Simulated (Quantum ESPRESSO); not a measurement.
```json
{"subject": "Fixed-spin-moment curve of RbMnF3", "lattice_ang": [[4.2325, 0.0, 0.0], [0.0, 4.2325, 0.0], [0.0, 0.0, 4.2325]], "atoms": [["Rb", 0.0, 0.0, 0.0], ["Mn", 0.5, 0.5, 0.5], ["F", 0.5, 0.0, 0.5], ["F", 0.5, 0.5, 0.0], ["F", 0.0, 0.5, 0.5]], "method": "PBE; plane waves with GBRV 1.5 PBE potentials, no spin-orbit coupling (and 1 further level or step)", "program": "Quantum ESPRESSO 7.5", "settings_of_one_run": "GBRV 1.5 PBE, cutoff 544.23 eV, 6×6×6 k-mesh, 34 bands, fermi-dirac occupations, smearing width 0.025 eV, collinear spin, SCF threshold 1.00e-8, starting moments 0 4.5 0 0 0 μB", "cost": "8 runs, 11 min in all on 2 MPI ranks of Arm Neoverse V2, shared host (the runs of this entry)", "notes": "The run is spin-polarised, with a total moment of 5.00 μB a cell (absolute 5.01). The cell holds one seeded atom, so opposed orders, which may lie lower, cannot form in it. No Hubbard term acts here. In such compounds local and semilocal functionals without one often delocalise the d electrons, and can shrink or lose moments and miss the size, sign and order of the couplings.", "results": {"moment_of_the_free_run": "5.00 μB a cell", "energy_at_zero_total_moment": "3037 meV a cell over the lowest"}}
```

[Logs and program files are shortened in this print: banners, set-up blocks, solver, clock and traceback lines can be left out without a mark of their own.]

[Logs are printed without paths, hosts, clocks, repeated set-up lines and the standing remarks that a program may print on its own settings, such as how far it seeks lower states.]

[Hosts, paths, dates, database ids (printed as entryN), source tags and the programs' standing remarks are cut or masked in the printed files.]

[Where a cell is said to come from a database of computed structures, the database is the Materials Project.]
